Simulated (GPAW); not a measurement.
# Ti K-edge XANES of LiTiO2 (R3m), part 3 of 4

How does the Ti K edge of LiTiO2 (R3m) move when the bonds are compressed or stretched?

GPAW 26.7.0; X-ray absorption from dipole matrix elements to empty bands, plane-wave PAW LDA.

So far. Step 4 (Spectrum with XCH, Ti atom 1): Main maxima below 30 eV (height): 5.6 eV (0.46), 8.4 eV (1.19), 14.1 eV (1.67) and 18.1 eV (2.52). A K edge sees empty p states. The first eV above the zero hold little dipole weight, as the lowest empty bands are of d character; the main edge, of 4p character, rises through 0.6 near 7 eV above the zero. Step 4 (Spectrum with XCH, Ti atom 1): The total-energy difference is 4970.65 eV.

## 6. Spectrum with XCH, Ti atom 1

Shorter bonds are expected to push antibonding states and scattering resonances up, and longer ones down; the cell is scaled to test that.

Changed against the first core-hole run: volume scale from 1 to 0.94.

xas.py reads:

```python
import numpy as np
from ase import Atoms
from ase.parallel import parprint, paropen
from gpaw import GPAW, PW, FermiDirac, Mixer, MixerDif, setup_paths
from gpaw.test import gen
setup_paths.insert(0, '.')
gen('Ti', name='fch1s', xcname='LDA', corehole=(1, 0, 1), write_xml=True)
from gpaw.mpi import world
world.barrier()

atoms = Atoms('Ti4O8Li4',
    cell=[[-5.71573924, 0, 0],
     [2.85786962, -4.94997538, 0],
     [2.85786962, -1.64999179, 5.11940599]],
    scaled_positions=[[0.001256, 0.998744, 0.003768],
     [0.501256, 0.498744, 0.003768],
     [0.501256, 0.998744, 0.003768],
     [0.001256, 0.498744, 0.003768],
     [0.411449, 0.588551, 0.234347],
     [0.911449, 0.088551, 0.234347],
     [0.911449, 0.588551, 0.234347],
     [0.411449, 0.088551, 0.234347],
     [0.592647, 0.407353, 0.777941],
     [0.092647, 0.907353, 0.777941],
     [0.092647, 0.407353, 0.777941],
     [0.592647, 0.907353, 0.777941],
     [0.827982, 0.172018, 0.483946],
     [0.327982, 0.672018, 0.483946],
     [0.327982, 0.172018, 0.483946],
     [0.827982, 0.672018, 0.483946]],
    pbc=True)
atoms.calc = calc = GPAW(legacy_gpaw=True, mode=PW(500), xc='LDA', setups={0: 'fch1s'},
    kpts={'size': (4, 4, 4), 'gamma': True}, occupations=FermiDirac(0.1),
    charge=-1, mixer=Mixer(0.1, 5, 50), maxiter=150,
    convergence={'density': 0.0001}, txt='scf.txt')
energy = atoms.get_potential_energy() + calc.get_reference_energy()
ef = calc.get_fermi_level()
out = dict(energy=energy, fermi=ef, forces=atoms.get_forces().tolist())
parprint(f'all-electron energy {energy:.4f} eV, Fermi level {ef:.4f} eV')
ev = np.array([[calc.get_eigenvalues(k, s) for k in range(len(calc.get_ibz_k_points()))] for s in range(calc.get_number_of_spins())])
out['homo'], out['lumo'], out['counts'] = ev[ev < ef].max(), ev[ev > ef].min(), sorted(set((ev < ef).sum((0, 2)).tolist()))
out['filled'] = (ev[:, 0] < ef).sum(1).tolist()

from ase.units import Ha
from gpaw.xas import dipole_matrix_elements
nb = int(calc.get_number_of_electrons() / 2) + 109
top, nb = nb, nb + 8 + nb // 12
nscf = calc.fixed_density(kpts={'size': (5, 5, 5), 'gamma': True}, nbands=nb,
    convergence={'bands': top, 'eigenstates': 1e-5}, maxiter=60, txt='nscf.txt')
cell = atoms.cell.array
ops = [cell.T @ U.T @ np.linalg.inv(cell.T) for U in nscf.wfs.kd.symmetry.op_scc]
E = np.arange(-6, 34, 0.1)
fwhm = np.interp(E, [4, 25], [0.94, 3.5])
Y, X, zero, highest = 0, 0, 1e9, 1e9
for spin in range(nscf.get_number_of_spins()):
    wfs = nscf.wfs
    A = dipole_matrix_elements(wfs.setups[0])
    eps = np.zeros((wfs.kd.nibzkpts, nb))
    d = np.zeros((3, A.shape[1], wfs.kd.nibzkpts, nb), complex)
    for kpt in wfs.kpt_u:
        if kpt.s == spin and 0 in kpt.P_ani:
            eps[kpt.k] = kpt.eps_n * Ha
            d[:, :, kpt.k] = (kpt.weight * wfs.nspins / 2) ** 0.5 * np.inner(A, kpt.P_ani[0])
    world.sum(eps)
    world.sum(d)
    T = np.einsum('amkn,bmkn->abkn', d, d.conj()).real
    T = sum(np.einsum('ai,ijkn,bj->abkn', R, T, R) for R in ops) / len(ops)
    empty = eps > ef
    zero, highest = min(zero, eps[empty].min()), min(highest, eps[:, top - 1].min())
    lines = [(eps, T, empty)] if spin == 0 else lines + [(eps, T, empty)]
for eps, T, empty in lines:
    f = np.einsum('aakn->akn', T).reshape(3, -1)
    x = eps.ravel() - zero
    w = np.interp(x, E, fwhm) / 2.35482
    g = np.exp(-0.5 * ((E[:, None] - x) / w) ** 2) / (w * (2 * np.pi) ** 0.5)
    Y = Y + (f * empty.ravel()) @ g.T
    X = X + (f * ~empty.ravel()) @ g.T
out.update(E=E.round(2).tolist(), xas=Y.tolist(), xes=X.tolist(), zero=zero, valid=highest - zero, nk=len(eps), nb=nb)
for i in range(0, len(E), 10):
    parprint(f'{E[i]:7.2f}', *(f'{v:10.3e}' for v in Y[:, i]))
import json
with paropen('out.json', 'w') as f:
    json.dump(out, f)
```

On the command line:

```sh
OMP_NUM_THREADS=1 mpirun -n 2 gpaw python xas.py
```

Numbers of over 12 decimals in the logs are rounded to 6 here.

What it wrote:

```text
Input parameters:
  charge: -1
  convergence: {density: 0.0001}
  kpts: {gamma: True,
         size: (4, 4, 4)}
  maxiter: 150
  mixer: {backend: pulay,
          beta: 0.1,
          method: separate,
          nmaxold: 5,
          weight: 50}
  mode: {ecut: 500.0,
         name: pw}
  occupations: {fixmagmom: False,
                name: fermi-dirac,
                width: 0.1}
  setups: {0: fch1s}

Initialize ...

[...]
warnings.warn('Using symmetrized grid: ({},{},{}).\n'.format(*N_c))
<dir> UserWarning: Initial realspace grid (30,30,32) inconsistent with symmetries.
  warnings.warn(
<dir> UserWarning: Using symmetrized grid: (32,32,32).

  warnings.warn('Using symmetrized grid: ({},{},{}).\n'.format(*N_c))
all-electron energy -104872.1465 eV, Fermi level 8.0645 eV
[...]
32.00  6.100e-07  6.100e-07  3.986e-07
  33.00  6.207e-07  6.207e-07  3.397e-07
[key lines of the parts left out:]
Converged after 23 iterations.
Dipole moment: (-4.287021, 2.475111, -2.180808) |e|*Ang
Free energy:   -137.094004
Fermi level: 8.06451
```

Run time: 5.8 min. Hardware: 2 MPI ranks of Arm Neoverse V2, shared host; peak memory 0.72 GiB; 12 min of CPU time.

| E (eV) | first run | this run |
| --- | --- | --- |
| -2.0 | 0.00 | 0.00 |
| -1.0 | 0.00 | 0.00 |
| 0.0 | 0.01 | 0.01 |
| 1.0 | 0.01 | 0.01 |
| 2.0 | 0.03 | 0.03 |
| 3.0 | 0.06 | 0.06 |
| 4.0 | 0.04 | 0.04 |
| 5.0 | 0.28 | 0.20 |
| 6.0 | 0.41 | 0.46 |
| 7.0 | 0.42 | 0.33 |
| 8.0 | 1.10 | 0.93 |
| 9.0 | 1.00 | 1.28 |
| 10.0 | 0.75 | 0.89 |
| 11.0 | 0.75 | 0.75 |
| 12.0 | 1.08 | 0.92 |
| 13.0 | 1.47 | 1.31 |
| 14.0 | 1.67 | 1.68 |
| 15.0 | 1.59 | 1.72 |
| 16.0 | 1.60 | 1.57 |
| 17.0 | 2.11 | 1.73 |
| 18.0 | 2.52 | 2.33 |
| 19.0 | 2.21 | 2.61 |
| 20.0 | 1.67 | 2.21 |
| 21.0 | 1.33 | 1.70 |
| 22.0 | 1.14 | 1.40 |
| 23.0 | 1.05 | 1.23 |
| 24.0 | 1.02 | 1.15 |
| 25.0 | 0.99 | 1.12 |
| 26.0 | 0.95 | 1.10 |
| 27.0 | 0.93 | 1.05 |
| 28.0 | 0.96 | 1.01 |
| 29.0 | 1.06 | 1.03 |
| 30.0 | 1.15 | 1.12 |
| 31.0 | 1.17 | 1.22 |
| 32.0 | 1.13 | 1.24 |

Against the first run the r.m.s. difference is 16 %. A shift of +0.6 eV leaves 9 %. The highest intensity below 24 eV goes from 18.1 eV (2.52) to 18.9 eV (2.62).

The photon energy of the zero moves by -0.16 eV.

## 7. Supercell without a hole, the energy reference

The cell changes for the next run, so it gets a reference energy of its own.

The cell differs from the one that the last finished run ended in (a 5.716 → 5.893 Å, b 5.716 → 5.893 Å, c 6.091 → 6.279 Å).

scf.py reads:

```python
import numpy as np
from ase import Atoms
from ase.parallel import parprint, paropen
from gpaw import GPAW, PW, FermiDirac, Mixer, MixerDif, setup_paths
from gpaw.test import gen
setup_paths.insert(0, '.')
gen('Ti', name='nch1s', xcname='LDA', corehole=(1, 0, 0), write_xml=True)
from gpaw.mpi import world
world.barrier()

atoms = Atoms('Ti4O8Li4',
    cell=[[-5.89262582, 0, 0],
     [2.94631291, -5.10316365, 0],
     [2.94631291, -1.70105455, 5.27783768]],
    scaled_positions=[[0.001256, 0.998744, 0.003768],
     [0.501256, 0.498744, 0.003768],
     [0.501256, 0.998744, 0.003768],
     [0.001256, 0.498744, 0.003768],
     [0.411449, 0.588551, 0.234347],
     [0.911449, 0.088551, 0.234347],
     [0.911449, 0.588551, 0.234347],
     [0.411449, 0.088551, 0.234347],
     [0.592647, 0.407353, 0.777941],
     [0.092647, 0.907353, 0.777941],
     [0.092647, 0.407353, 0.777941],
     [0.592647, 0.907353, 0.777941],
     [0.827982, 0.172018, 0.483946],
     [0.327982, 0.672018, 0.483946],
     [0.327982, 0.172018, 0.483946],
     [0.827982, 0.672018, 0.483946]],
    pbc=True)
atoms.calc = calc = GPAW(legacy_gpaw=True, mode=PW(500), xc='LDA', setups={0: 'nch1s'},
    kpts={'size': (4, 4, 4), 'gamma': True}, occupations=FermiDirac(0.1),
    charge=0, mixer=Mixer(0.1, 5, 50), maxiter=150,
    convergence={'density': 0.0001}, txt='scf.txt')
energy = atoms.get_potential_energy() + calc.get_reference_energy()
ef = calc.get_fermi_level()
out = dict(energy=energy, fermi=ef, forces=atoms.get_forces().tolist())
parprint(f'all-electron energy {energy:.4f} eV, Fermi level {ef:.4f} eV')
ev = np.array([[calc.get_eigenvalues(k, s) for k in range(len(calc.get_ibz_k_points()))] for s in range(calc.get_number_of_spins())])
out['homo'], out['lumo'], out['counts'] = ev[ev < ef].max(), ev[ev > ef].min(), sorted(set((ev < ef).sum((0, 2)).tolist()))
out['filled'] = (ev[:, 0] < ef).sum(1).tolist()
import json
with paropen('out.json', 'w') as f:
    json.dump(out, f)
```

On the command line:

```sh
OMP_NUM_THREADS=1 mpirun -n 2 gpaw python scf.py
```

What it wrote:

```text
Input parameters:
  convergence: {density: 0.0001}
  kpts: {gamma: True,
         size: (4, 4, 4)}
  maxiter: 150
  mixer: {backend: pulay,
          beta: 0.1,
          method: separate,
          nmaxold: 5,
          weight: 50}
  mode: {ecut: 500.0,
         name: pw}
  occupations: {fixmagmom: False,
                name: fermi-dirac,
                width: 0.1}
  setups: {0: nch1s}

Initialize ...

[...]
<dir> UserWarning: Initial realspace grid (32,32,35) inconsistent with symmetries.
  warnings.warn(
<dir> UserWarning: Using symmetrized grid: (35,35,35).

  warnings.warn('Using symmetrized grid: ({},{},{}).\n'.format(*N_c))
<dir> UserWarning: Initial realspace grid (32,32,35) inconsistent with symmetries.
  warnings.warn(
<dir> UserWarning: Using symmetrized grid: (35,35,35).

  warnings.warn('Using symmetrized grid: ({},{},{}).\n'.format(*N_c))
all-electron energy -109841.8598 eV, Fermi level 7.1773 eV
[key lines of the parts left out:]
Converged after 19 iterations.
Dipole moment: (-4.462769, 2.576580, -2.374569) |e|*Ang
Free energy:   -124.473801
Fermi level: 7.17733
```

The job ended after 2.1 min (2 MPI ranks; peak memory 0.39 GiB).

Reference energy: -109841.860 eV with the cores included.

## 8. Spectrum with XCH, Ti atom 1

Shorter bonds are expected to push antibonding states and scattering resonances up, and longer ones down; the cell is scaled to test that.

Changed against the first core-hole run: volume scale from 1 to 1.03.

xas.py: that of step 6 with these lines changed.

```diff
@@ -11,5 +11,5 @@
 atoms = Atoms('Ti4O8Li4',
-    cell=[[-5.71573924, 0, 0],
-     [2.85786962, -4.94997538, 0],
-     [2.85786962, -1.64999179, 5.11940599]],
+    cell=[[-5.89262582, 0, 0],
+     [2.94631291, -5.10316365, 0],
+     [2.94631291, -1.70105455, 5.27783768]],
     scaled_positions=[[0.001256, 0.998744, 0.003768],
@@ -45,5 +45,5 @@
 from gpaw.xas import dipole_matrix_elements
-nb = int(calc.get_number_of_electrons() / 2) + 109
+nb = int(calc.get_number_of_electrons() / 2) + 117
 top, nb = nb, nb + 8 + nb // 12
-nscf = calc.fixed_density(kpts={'size': (5, 5, 5), 'gamma': True}, nbands=nb,
+nscf = calc.fixed_density(kpts={'size': (4, 4, 4), 'gamma': True}, nbands=nb,
     convergence={'bands': top, 'eigenstates': 1e-5}, maxiter=60, txt='nscf.txt')
```

On the command line:

```sh
OMP_NUM_THREADS=1 mpirun -n 2 gpaw python xas.py
```

What it wrote:

```text
Input parameters:
  charge: -1
  convergence: {density: 0.0001}
  kpts: {gamma: True,
         size: (4, 4, 4)}
  maxiter: 150
  mixer: {backend: pulay,
          beta: 0.1,
          method: separate,
          nmaxold: 5,
          weight: 50}
  mode: {ecut: 500.0,
         name: pw}
  occupations: {fixmagmom: False,
                name: fermi-dirac,
                width: 0.1}
  setups: {0: fch1s}

Initialize ...

[...]
warnings.warn('Using symmetrized grid: ({},{},{}).\n'.format(*N_c))
<dir> UserWarning: Initial realspace grid (32,32,35) inconsistent with symmetries.
  warnings.warn(
<dir> UserWarning: Using symmetrized grid: (35,35,35).

  warnings.warn('Using symmetrized grid: ({},{},{}).\n'.format(*N_c))
all-electron energy -104871.1391 eV, Fermi level 6.9808 eV
[...]
32.00  6.173e-07  6.173e-07  2.895e-07
  33.00  5.412e-07  5.412e-07  2.696e-07
[key lines of the parts left out:]
Converged after 21 iterations.
Dipole moment: (-4.451429, 2.570032, -2.351909) |e|*Ang
Free energy:   -136.106217
Fermi level: 6.98076
```

Run time: 6.3 min. Hardware: 2 MPI ranks; peak memory 0.64 GiB.

| E (eV) | first run | this run |
| --- | --- | --- |
| -2.0 | 0.00 | 0.00 |
| -1.0 | 0.00 | 0.00 |
| 0.0 | 0.01 | 0.00 |
| 1.0 | 0.01 | 0.01 |
| 2.0 | 0.03 | 0.04 |
| 3.0 | 0.06 | 0.05 |
| 4.0 | 0.04 | 0.05 |
| 5.0 | 0.28 | 0.35 |
| 6.0 | 0.41 | 0.37 |
| 7.0 | 0.42 | 0.54 |
| 8.0 | 1.10 | 1.13 |
| 9.0 | 1.00 | 0.85 |
| 10.0 | 0.75 | 0.72 |
| 11.0 | 0.75 | 0.81 |
| 12.0 | 1.08 | 1.19 |
| 13.0 | 1.47 | 1.55 |
| 14.0 | 1.67 | 1.63 |
| 15.0 | 1.59 | 1.54 |
| 16.0 | 1.60 | 1.75 |
| 17.0 | 2.11 | 2.32 |
| 18.0 | 2.52 | 2.42 |
| 19.0 | 2.21 | 1.90 |
| 20.0 | 1.67 | 1.44 |
| 21.0 | 1.33 | 1.18 |
| 22.0 | 1.14 | 1.03 |
| 23.0 | 1.05 | 0.99 |
| 24.0 | 1.02 | 0.97 |
| 25.0 | 0.99 | 0.93 |
| 26.0 | 0.95 | 0.89 |
| 27.0 | 0.93 | 0.91 |
| 28.0 | 0.96 | 0.99 |
| 29.0 | 1.06 | 1.09 |
| 30.0 | 1.15 | 1.14 |
| 31.0 | 1.17 | 1.12 |
| 32.0 | 1.13 | 1.05 |

This run also has another mesh (4×4×4 against 5×5×5), so the 9 % r.m.s. difference can't be laid on the changed setting alone. The highest intensity below 24 eV goes from 18.1 eV (2.52) to 17.6 eV (2.48).

The photon energy of the zero moves by +0.07 eV.

## 9. Supercell without a hole, the energy reference

The cell changes for the next run, so it gets a reference energy of its own.

The cell differs from the one that the last finished run ended in (a 5.893 → 5.949 Å, b 5.893 → 5.949 Å, c 6.279 → 6.340 Å).

scf.py: that of step 7 with these lines changed.

```diff
@@ -11,5 +11,5 @@
 atoms = Atoms('Ti4O8Li4',
-    cell=[[-5.89262582, 0, 0],
-     [2.94631291, -5.10316365, 0],
-     [2.94631291, -1.70105455, 5.27783768]],
+    cell=[[-5.94928916, 0, 0],
+     [2.97464458, -5.15223555, 0],
+     [2.97464458, -1.71741185, 5.32858923]],
     scaled_positions=[[0.001256, 0.998744, 0.003768],
```

On the command line:

```sh
OMP_NUM_THREADS=1 mpirun -n 2 gpaw python scf.py
```

What it wrote:

```text
Input parameters:
  convergence: {density: 0.0001}
  kpts: {gamma: True,
         size: (4, 4, 4)}
  maxiter: 150
  mixer: {backend: pulay,
          beta: 0.1,
          method: separate,
          nmaxold: 5,
          weight: 50}
  mode: {ecut: 500.0,
         name: pw}
  occupations: {fixmagmom: False,
                name: fermi-dirac,
                width: 0.1}
  setups: {0: nch1s}

Initialize ...

[...]
<dir> UserWarning: Initial realspace grid (32,32,35) inconsistent with symmetries.
  warnings.warn(
<dir> UserWarning: Using symmetrized grid: (35,35,35).

  warnings.warn('Using symmetrized grid: ({},{},{}).\n'.format(*N_c))
<dir> UserWarning: Initial realspace grid (32,32,35) inconsistent with symmetries.
  warnings.warn(
<dir> UserWarning: Using symmetrized grid: (35,35,35).

  warnings.warn('Using symmetrized grid: ({},{},{}).\n'.format(*N_c))
all-electron energy -109841.3623 eV, Fermi level 6.8559 eV
[key lines of the parts left out:]
Converged after 20 iterations.
Dipole moment: (-4.514401, 2.606390, -2.430572) |e|*Ang
Free energy:   -123.981204
Fermi level: 6.85591
```

It took 2.2 min on 2 MPI ranks; peak memory 0.4 GiB.

Reference energy: -109841.362 eV with the cores included.

(Continued in part 4 of 4.)

[Banner, clock and machine lines of the logs are left out without a mark of their own.]

[Logs are printed without paths, hosts, clocks, repeated set-up lines and the standing remarks that a program may print on its own settings, such as how far it seeks lower states.]

[Hosts, paths, dates, database ids (printed as entryN), source tags and the programs' standing remarks are cut or masked in the printed files.]

[Lists of maxima count a maximum above −3 eV only where it reaches 4 % of the highest in the window and stands out from its surroundings by 2 % of it (1.5 % where it reaches 55 %); shoulders and weaker maxima are passed over, and of the rest the first, up to two pre-edge ones and the few strongest are named.]
